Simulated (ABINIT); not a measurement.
# Completion of the band sum in GW: NaF (Villiaumite), part 2 of 2

Can a closure trick stand in for empty bands in GW on NaF (Villiaumite)?

ABINIT 10.8.3.22 (patched build); PBEsol and many-body steps on it, plane waves. Known limits of the many-body steps: not at the basis limit; coarse k mesh.

So far. Step 3 (Screening, 4×4×4 mesh, 42 bands, screening to 152.4 eV): Local fields lower ε∞ by 5 %. On a Γ-centred mesh this coarse the value itself is usually too large, while a short band sum pulls it down. Step 4 (42 bands): The gap on the mesh goes from 6.18 eV to 10.44 eV, a correction of +4.26 eV.

**6. 16 bands**

This step: G0W0 on PBEsol, plane waves, norm-conserving pseudopotentials.

File run.abi:

```
acell 3*1.0 Angstrom
rprim 
  -0.000000000000 2.320000000000 2.320000000000
  2.320000000000 -0.000000000000 2.320000000000
  2.320000000000 2.320000000000 -0.000000000000
ntypat 2
znucl 11 9
natom 2
typat 1 2
xred 
  0.000000000000 0.000000000000 0.000000000000
  0.500000000000 0.500000000000 0.500000000000
pp_dirpath "pseudos"
pseudos "Na.upf, F.upf"
ecut 38
ngkpt 4 4 4
nshiftk 1
shiftk 0 0 0
kptopt 1
chksymbreak 0
istwfk *1
occopt 1
irdwfk 1
optdriver 4
nband 16
gwcalctyp 0
ecutsigx 38
symsigma 1
nkptgw 1
kptgw 
  0.0000000000 0.0000000000 0.0000000000
bdgw 
  6 12
ecuteps 5.6
irdscr 1
ppmodel 1
indata_prefix "in"
outdata_prefix "out"
tmpdata_prefix "tmp"
```

On the command line:

```sh
> abinit run.abi > log
```

Numbers of over 12 decimals in the logs are rounded to 6 here.

Output:

```text
.Version 10.8.3.22 of ABINIT. v10.8.2 released Aug 2026.

 Symmetries : space group Fm -3 m (#225); Bravais cF (face-center cubic)
[... echo of the input left out ...]
== DATASET  1 ==================================================================
-   mpi_nproc: 1, omp_nthreads: -1 (-1 if OMP is not activated)

--- !DatasetInfo
iteration_state: {dtset: 1, }
dimensions: {natom: 2, nkpt: 8, mband: 16, nsppol: 1, nspinor: 1, nspden: 1, mpw: 1917, }
cutoff_energies: {ecut:  38.0, pawecutdg:  -1.0, }
electrons: {nelect:   1.60000000E+01, charge:   0.00000000E+00, occopt:   1.00000000E+00, tsmear:   1.00000000E-02, }

 SIGMA: Calculation of the GW corrections

 Based on a program developped by R.W. Godby, V. Olevano, G. Onida, and L. Reining.
 Incorporated in ABINIT by V. Olevano, G.-M. Rignanese, and M. Torrent.
.Using double precision arithmetic ; gwpc =  8

[... cell and pseudopotentials left out ...]
--------------------------------------------------------------------------------

 ==== K-mesh for the wavefunctions ====
 Number of points in the irreducible wedge :     8
[... list of points left out ...]
 Together with 48 symmetry operations and time-reversal symmetry
 yields    64 points in the full Brillouin Zone.

 ==== Q-mesh for screening function ====
 Number of points in the irreducible wedge :     8
[... list of points left out ...]
 Together with 48 symmetry operations and time-reversal symmetry
 yields    64 points in the full Brillouin Zone.

 vcoul_init : cutoff-mode = AUXILIARY_FUNCTION
 q-points for optical limit:   1
     1)      0.000010    0.000020    0.000030
 setmesh: FFT mesh size selected  =    36x   36x   36
          total number of points  =        46656

 Number of electrons calculated from density =   16.0000; Expected =   16.0000
[...]
number of q-points in BZ                           64
 number of frequencies for dSigma/dE                 9
 frequency step for dSigma/dE [eV]                0.25
 number of omega for Sigma on real axis              0
 max omega for Sigma on real axis  [eV]           0.00
 zcut for avoiding poles [eV]                     0.10

 EPSILON^-1 parameters (SCR file):
 dimension of the eps^-1 matrix on file            113
 dimension of the eps^-1 matrix used               113
 number of plane-waves for wavefunctions          1917
 number of bands                                    16
 number of q-points in IBZ                           8
 number of frequencies                               2
 number of real frequencies                          1
 number of imag frequencies                          1

 matrix elements of self-energy operator (all in [eV])

 Perturbative Calculation

--- !SelfEnergy_ee
iteration_state: {dtset: 1, }
kpoint     : [   0.000,    0.000,    0.000, ]
spin       : 1
KS_gap     :    6.180
QP_gap     :   10.844
Delta_QP_KS:    4.663
data: !SigmaeeData |
     Band     E0 <VxcDFT>   SigX SigC(E0)      Z dSigC/dE  Sig(E)    E-E0       E
        6  -1.485 -22.214 -30.057   4.874   0.812  -0.231 -24.626  -2.413  -3.897
        7  -1.485 -22.214 -30.057   4.874   0.812  -0.231 -24.626  -2.413  -3.897
        8  -1.485 -22.214 -30.057   4.874   0.812  -0.231 -24.626  -2.413  -3.897
        9   4.696  -9.609  -5.258  -1.862   0.904  -0.106  -7.358   2.251   6.946
       10  17.416  -7.362  -2.141  -2.062   0.906  -0.104  -4.500   2.861  20.278
       11  17.416  -7.362  -2.141  -2.062   0.906  -0.104  -4.500   2.861  20.278
       12  17.416  -7.362  -2.141  -2.062   0.906  -0.104  -4.500   2.861  20.278

== END DATASET(S) ==============================================================
================================================================================

 -outvars: echo values of variables after computation  --------
           etotal      0.0000000000E+00
            nband          16
             nkpt           8
          spgroup         225
 [... the other variables as echoed above ...]

 Calculation completed.
```

Run time: 2.2 s. Hardware: 1 MPI rank of Arm Neoverse V2, shared host; peak memory 0.14 GiB.

Numbers from this step:

```
G0W0 gap on the points computed              : 10.84 eV
starting gap on the mesh                     : 6.181 eV
k of the valence top                         : 0, 0, 0
k of the conduction bottom                   : 0, 0, 0
Z at the valence top                         : 0.812
Z at the conduction bottom                   : 0.904
least direct G0W0 gap on the computed points : 10.84 eV
```

Against G0W0 in ABINIT (4×4×4 mesh, 42 bands, screening to 152.4 eV, Godby-Needs plasmon pole), the gap moves by +0.404 eV.

**7. Screening, 4×4×4 mesh, 16 bands, screening to 152.4 eV**

This step: RPA screening on PBEsol, plane waves, norm-conserving pseudopotentials.

run.abi: that of step 6 with these lines changed.

```diff
@@ -23,15 +23,10 @@
 irdwfk 1
-optdriver 4
+optdriver 3
 nband 16
-gwcalctyp 0
-ecutsigx 38
-symsigma 1
-nkptgw 1
-kptgw 
-  0.0000000000 0.0000000000 0.0000000000
-bdgw 
-  6 12
 ecuteps 5.6
-irdscr 1
-ppmodel 1
+inclvkb 2
+awtr 1
+symchi 1
+gwcomp 1
+gwencomp 1.5
 indata_prefix "in"
```

On the command line:

```sh
> abinit run.abi > log
```

Output:

```text
.Version 10.8.3.22 of ABINIT. v10.8.2 released Aug 2026.

 Symmetries : space group Fm -3 m (#225); Bravais cF (face-center cubic)
[... echo of the input left out ...]
== DATASET  1 ==================================================================
-   mpi_nproc: 1, omp_nthreads: -1 (-1 if OMP is not activated)

--- !DatasetInfo
iteration_state: {dtset: 1, }
dimensions: {natom: 2, nkpt: 8, mband: 16, nsppol: 1, nspinor: 1, nspden: 1, mpw: 1917, }
cutoff_energies: {ecut:  38.0, pawecutdg:  -1.0, }
[...]
--------------------------------------------------------------------------------
[... chi0 elements left out ...]
 For q-point:  0.000010 0.000020 0.000030
  dielectric constant =   1.7443
  dielectric constant without local fields =   1.7902

  Average fulfillment of the sum rule on Im[epsilon] for q-point    1 :     83.71  [%]
[... wings left out ...]
  q-point number  2        q = ( 0.250000, 0.000000, 0.000000) [r.l.u.]
--------------------------------------------------------------------------------
[... chi0 elements left out ...]
  Average fulfillment of the sum rule on Im[epsilon] for q-point    2 :     99.46  [%]

 [... 6 further q-points ...]
```

Elapsed: 9.6 s, on 1 MPI rank; peak memory 0.12 GiB.

Numbers from this step:

| Property | Result |
| --- | --- |
| ε∞ with local fields, on this mesh, along the program's q direction | 1.744 |
| the same without local fields | 1.790 |
| plasma frequency | 29.72 eV |
| plane waves in the screening matrix | 113 |

**8. 16 bands, completed**

This step: G0W0 on PBEsol, plane waves, norm-conserving pseudopotentials.

run.abi: that of step 7 with these lines changed.

```diff
@@ -23,8 +23,15 @@
 irdwfk 1
-optdriver 3
+optdriver 4
 nband 16
+gwcalctyp 0
+ecutsigx 38
+symsigma 1
+nkptgw 1
+kptgw 
+  0.0000000000 0.0000000000 0.0000000000
+bdgw 
+  6 12
 ecuteps 5.6
-inclvkb 2
-awtr 1
-symchi 1
+irdscr 1
+ppmodel 1
 gwcomp 1
```

On the command line:

```sh
> abinit run.abi > log
```

Output:

```text
.Version 10.8.3.22 of ABINIT. v10.8.2 released Aug 2026.

 Symmetries : space group Fm -3 m (#225); Bravais cF (face-center cubic)
[... echo of the input left out ...]
== DATASET  1 ==================================================================
-   mpi_nproc: 1, omp_nthreads: -1 (-1 if OMP is not activated)

--- !DatasetInfo
iteration_state: {dtset: 1, }
dimensions: {natom: 2, nkpt: 8, mband: 16, nsppol: 1, nspinor: 1, nspden: 1, mpw: 1917, }
cutoff_energies: {ecut:  38.0, pawecutdg:  -1.0, }
[...]
10  17.416  -7.362  -2.141  -3.017   0.915  -0.093  -5.346   2.016  19.432
       11  17.416  -7.362  -2.141  -3.017   0.915  -0.093  -5.346   2.016  19.432
       12  17.416  -7.362  -2.141  -3.017   0.915  -0.093  -5.346   2.016  19.432

== END DATASET(S) ==============================================================
================================================================================

 -outvars: echo values of variables after computation  --------
           etotal      0.0000000000E+00
            nband          16
             nkpt           8
          spgroup         225
 [... the other variables as echoed above ...]

 Calculation completed.
```

The job ended after 2.2 s (1 MPI rank; peak memory 0.14 GiB).

This step gave:

```
G0W0 gap on the points computed              : 10.96 eV
starting gap on the mesh                     : 6.181 eV
k of the valence top                         : 0, 0, 0
k of the conduction bottom                   : 0, 0, 0
least direct G0W0 gap on the computed points : 10.96 eV
```

Against G0W0 in ABINIT (4×4×4 mesh, 42 bands, screening to 152.4 eV, Godby-Needs plasmon pole), the gap moves by +0.523 eV.

**9. Screening, 4×4×4 mesh, 20 bands, screening to 152.4 eV**

This step: RPA screening on PBEsol, plane waves, norm-conserving pseudopotentials.

run.abi: that of step 8 with these lines changed.

```diff
@@ -23,17 +23,8 @@
 irdwfk 1
-optdriver 4
-nband 16
-gwcalctyp 0
-ecutsigx 38
-symsigma 1
-nkptgw 1
-kptgw 
-  0.0000000000 0.0000000000 0.0000000000
-bdgw 
-  6 12
+optdriver 3
+nband 20
 ecuteps 5.6
-irdscr 1
-ppmodel 1
-gwcomp 1
-gwencomp 1.5
+inclvkb 2
+awtr 1
+symchi 1
 indata_prefix "in"
```

On the command line:

```sh
> abinit run.abi > log
```

Output:

```text
.Version 10.8.3.22 of ABINIT. v10.8.2 released Aug 2026.

 Symmetries : space group Fm -3 m (#225); Bravais cF (face-center cubic)
[... echo of the input left out ...]
== DATASET  1 ==================================================================
-   mpi_nproc: 1, omp_nthreads: -1 (-1 if OMP is not activated)

--- !DatasetInfo
iteration_state: {dtset: 1, }
dimensions: {natom: 2, nkpt: 8, mband: 20, nsppol: 1, nspinor: 1, nspden: 1, mpw: 1917, }
cutoff_energies: {ecut:  38.0, pawecutdg:  -1.0, }
[...]
--------------------------------------------------------------------------------
[... chi0 elements left out ...]
 For q-point:  0.000010 0.000020 0.000030
  dielectric constant =   1.7802
  dielectric constant without local fields =   1.8459

  Average fulfillment of the sum rule on Im[epsilon] for q-point    1 :     14.07  [%]
[... wings left out ...]
  q-point number  2        q = ( 0.250000, 0.000000, 0.000000) [r.l.u.]
--------------------------------------------------------------------------------
[... chi0 elements left out ...]
  Average fulfillment of the sum rule on Im[epsilon] for q-point    2 :     30.14  [%]

 [... 6 further q-points ...]
```

Wall time 4.3 s (1 MPI rank); peak memory 0.12 GiB.

Numbers from this step:

```
ε∞ with local fields, on this mesh, along the program's q direction : 1.780
the same without local fields                                       : 1.846
plasma frequency                                                    : 29.72 eV
plane waves in the screening matrix                                 : 113
```

**10. 20 bands**

This step: G0W0 on PBEsol, plane waves, norm-conserving pseudopotentials.

run.abi: that of step 9 with these lines changed.

```diff
@@ -23,8 +23,15 @@
 irdwfk 1
-optdriver 3
+optdriver 4
 nband 20
+gwcalctyp 0
+ecutsigx 38
+symsigma 1
+nkptgw 1
+kptgw 
+  0.0000000000 0.0000000000 0.0000000000
+bdgw 
+  6 12
 ecuteps 5.6
-inclvkb 2
-awtr 1
-symchi 1
+irdscr 1
+ppmodel 1
 indata_prefix "in"
```

On the command line:

```sh
> abinit run.abi > log
```

Output:

```text
.Version 10.8.3.22 of ABINIT. v10.8.2 released Aug 2026.

 Symmetries : space group Fm -3 m (#225); Bravais cF (face-center cubic)
[... echo of the input left out ...]
== DATASET  1 ==================================================================
-   mpi_nproc: 1, omp_nthreads: -1 (-1 if OMP is not activated)

--- !DatasetInfo
iteration_state: {dtset: 1, }
dimensions: {natom: 2, nkpt: 8, mband: 20, nsppol: 1, nspinor: 1, nspden: 1, mpw: 1917, }
cutoff_energies: {ecut:  38.0, pawecutdg:  -1.0, }
[...]
10  17.416  -7.362  -2.141  -2.408   0.904  -0.106  -4.820   2.542  19.958
       11  17.416  -7.362  -2.141  -2.408   0.904  -0.106  -4.820   2.542  19.958
       12  17.416  -7.362  -2.141  -2.408   0.904  -0.106  -4.820   2.542  19.958

== END DATASET(S) ==============================================================
================================================================================

 -outvars: echo values of variables after computation  --------
           etotal      0.0000000000E+00
            nband          20
             nkpt           8
          spgroup         225
 [... the other variables as echoed above ...]

 Calculation completed.
```

Elapsed: 2.3 s, on 1 MPI rank; peak memory 0.14 GiB.

This step gave:

```yaml
g0w0_gap_on_the_points_computed: 10.64 eV
starting_gap_on_the_mesh: 6.181 eV
k_of_the_valence_top: 0, 0, 0
k_of_the_conduction_bottom: 0, 0, 0
least_direct_g0w0_gap_on_the_computed_points: 10.64 eV
```

Against G0W0 in ABINIT (4×4×4 mesh, 42 bands, screening to 152.4 eV, Godby-Needs plasmon pole), the gap moves by +0.205 eV.

**11. Screening, 4×4×4 mesh, 20 bands, screening to 152.4 eV**

This step: RPA screening on PBEsol, plane waves, norm-conserving pseudopotentials.

run.abi: that of step 10 with these lines changed.

```diff
@@ -23,15 +23,10 @@
 irdwfk 1
-optdriver 4
+optdriver 3
 nband 20
-gwcalctyp 0
-ecutsigx 38
-symsigma 1
-nkptgw 1
-kptgw 
-  0.0000000000 0.0000000000 0.0000000000
-bdgw 
-  6 12
 ecuteps 5.6
-irdscr 1
-ppmodel 1
+inclvkb 2
+awtr 1
+symchi 1
+gwcomp 1
+gwencomp 2
 indata_prefix "in"
```

On the command line:

```sh
> abinit run.abi > log
```

Output:

```text
.Version 10.8.3.22 of ABINIT. v10.8.2 released Aug 2026.

 Symmetries : space group Fm -3 m (#225); Bravais cF (face-center cubic)
[... echo of the input left out ...]
== DATASET  1 ==================================================================
-   mpi_nproc: 1, omp_nthreads: -1 (-1 if OMP is not activated)

--- !DatasetInfo
iteration_state: {dtset: 1, }
dimensions: {natom: 2, nkpt: 8, mband: 20, nsppol: 1, nspinor: 1, nspden: 1, mpw: 1917, }
cutoff_energies: {ecut:  38.0, pawecutdg:  -1.0, }
[...]
--------------------------------------------------------------------------------
[... chi0 elements left out ...]
 For q-point:  0.000010 0.000020 0.000030
  dielectric constant =   1.7835
  dielectric constant without local fields =   1.8459

  Average fulfillment of the sum rule on Im[epsilon] for q-point    1 :     96.14  [%]
[... wings left out ...]
  q-point number  2        q = ( 0.250000, 0.000000, 0.000000) [r.l.u.]
--------------------------------------------------------------------------------
[... chi0 elements left out ...]
  Average fulfillment of the sum rule on Im[epsilon] for q-point    2 :    107.06  [%]

 [... 6 further q-points ...]
```

Run time: 10 s. Hardware: 1 MPI rank; peak memory 0.12 GiB.

This step gave:

```yaml
eps_infinity_with_local_fields_on_this_mesh_along_the_program_s_q_direction: 1.784
the_same_without_local_fields: 1.846
plasma_frequency: 29.72 eV
plane_waves_in_the_screening_matrix: 113
```

**12. 20 bands, completed**

This step: G0W0 on PBEsol, plane waves, norm-conserving pseudopotentials.

run.abi: that of step 11 with these lines changed.

```diff
@@ -23,8 +23,15 @@
 irdwfk 1
-optdriver 3
+optdriver 4
 nband 20
+gwcalctyp 0
+ecutsigx 38
+symsigma 1
+nkptgw 1
+kptgw 
+  0.0000000000 0.0000000000 0.0000000000
+bdgw 
+  6 12
 ecuteps 5.6
-inclvkb 2
-awtr 1
-symchi 1
+irdscr 1
+ppmodel 1
 gwcomp 1
```

On the command line:

```sh
> abinit run.abi > log
```

Output:

```text
.Version 10.8.3.22 of ABINIT. v10.8.2 released Aug 2026.

 Symmetries : space group Fm -3 m (#225); Bravais cF (face-center cubic)
[... echo of the input left out ...]
== DATASET  1 ==================================================================
-   mpi_nproc: 1, omp_nthreads: -1 (-1 if OMP is not activated)

--- !DatasetInfo
iteration_state: {dtset: 1, }
dimensions: {natom: 2, nkpt: 8, mband: 20, nsppol: 1, nspinor: 1, nspden: 1, mpw: 1917, }
cutoff_energies: {ecut:  38.0, pawecutdg:  -1.0, }
[...]
10  17.416  -7.362  -2.141  -3.052   0.908  -0.101  -5.392   1.969  19.386
       11  17.416  -7.362  -2.141  -3.052   0.908  -0.101  -5.392   1.969  19.386
       12  17.416  -7.362  -2.141  -3.052   0.908  -0.101  -5.392   1.969  19.386

== END DATASET(S) ==============================================================
================================================================================

 -outvars: echo values of variables after computation  --------
           etotal      0.0000000000E+00
            nband          20
             nkpt           8
          spgroup         225
 [... the other variables as echoed above ...]

 Calculation completed.
```

Run time: 2.4 s. Hardware: 1 MPI rank; peak memory 0.14 GiB.

This step gave:

```yaml
g0w0_gap_on_the_points_computed: 10.79 eV
starting_gap_on_the_mesh: 6.181 eV
k_of_the_valence_top: 0, 0, 0
k_of_the_conduction_bottom: 0, 0, 0
least_direct_g0w0_gap_on_the_computed_points: 10.79 eV
```

Against G0W0 in ABINIT (4×4×4 mesh, 42 bands, screening to 152.4 eV, Godby-Needs plasmon pole), the gap moves by +0.346 eV.

**13. The runs together**

Times are wall times on 1 MPI rank of Arm Neoverse V2, shared host, good to a factor of about two. A run's time includes the screening step that it read.

| run | mesh | bands | screening cutoff (eV) | DFT gap (eV) | gap on the mesh (eV) | direct (eV) | ε∞ used | time |
| --- | --- | --- | --- | --- | --- | --- | --- | --- |
| 42 bands | 4×4×4 | 42 | 152.4 | 6.181 | 10.439 | 10.439 | 1.82 | 13 s |
| 16 bands | 4×4×4 | 16 | 152.4 | 6.181 | 10.843 | 10.843 | 1.74 | 5.5 s |
| 16 bands, completed | 4×4×4 | 16 | 152.4 | 6.181 | 10.962 | 10.962 | 1.74 | 12 s |
| 20 bands | 4×4×4 | 20 | 152.4 | 6.181 | 10.644 | 10.644 | 1.78 | 6.6 s |
| 20 bands, completed | 4×4×4 | 20 | 152.4 | 6.181 | 10.785 | 10.785 | 1.78 | 13 s |

**14. Outcome**

```yaml
42_bands: 10.439 eV
16_bands: 10.843 eV
16_bands_completed: 10.962 eV
20_bands: 10.644 eV
20_bands_completed: 10.785 eV
```

**Reading.** 16 bands: +0.404 eV against 42 bands. 16 bands, completed: +0.523 eV against 42 bands. 20 bands: +0.205 eV against 42 bands. 20 bands, completed: +0.346 eV against 42 bands. The row with most bands is itself short of the limit, so it is no exact reference, and agreement of a truncated run with it can be a cancellation between the edges. In the G0W0 runs levels were corrected at 1 k point alone, so a gap called «on the mesh» is the least over those, and an edge elsewhere would be missed. The 4×4×4 mesh is coarse for this cell, which bears on the long-range parts of exchange and screening.

[Paths, hosts, dates, memory and timing lines, banners, echoed tables and standing remarks are left out of the program output.]

[Logs are printed without paths, hosts, clocks, repeated set-up lines and the standing remarks that a program may print on its own settings, such as how far it seeks lower states.]

[Runs of the session that timed out or met a known fault of the program may be left out.]

[Hosts, paths, dates, database ids (printed as entryN), source tags and the programs' standing remarks are cut or masked in the printed files.]

[G0W0 gaps are taken among the corrected bands and points alone; a level outside them can change the order at an edge.]

[Where the unnamed code stands beside ABINIT at settings called matched, ABINIT's density can come from a denser mesh and the files from another edition; pairs whose starting gaps differed by over 0.03 eV were left out, so agreement reads better than it is.]
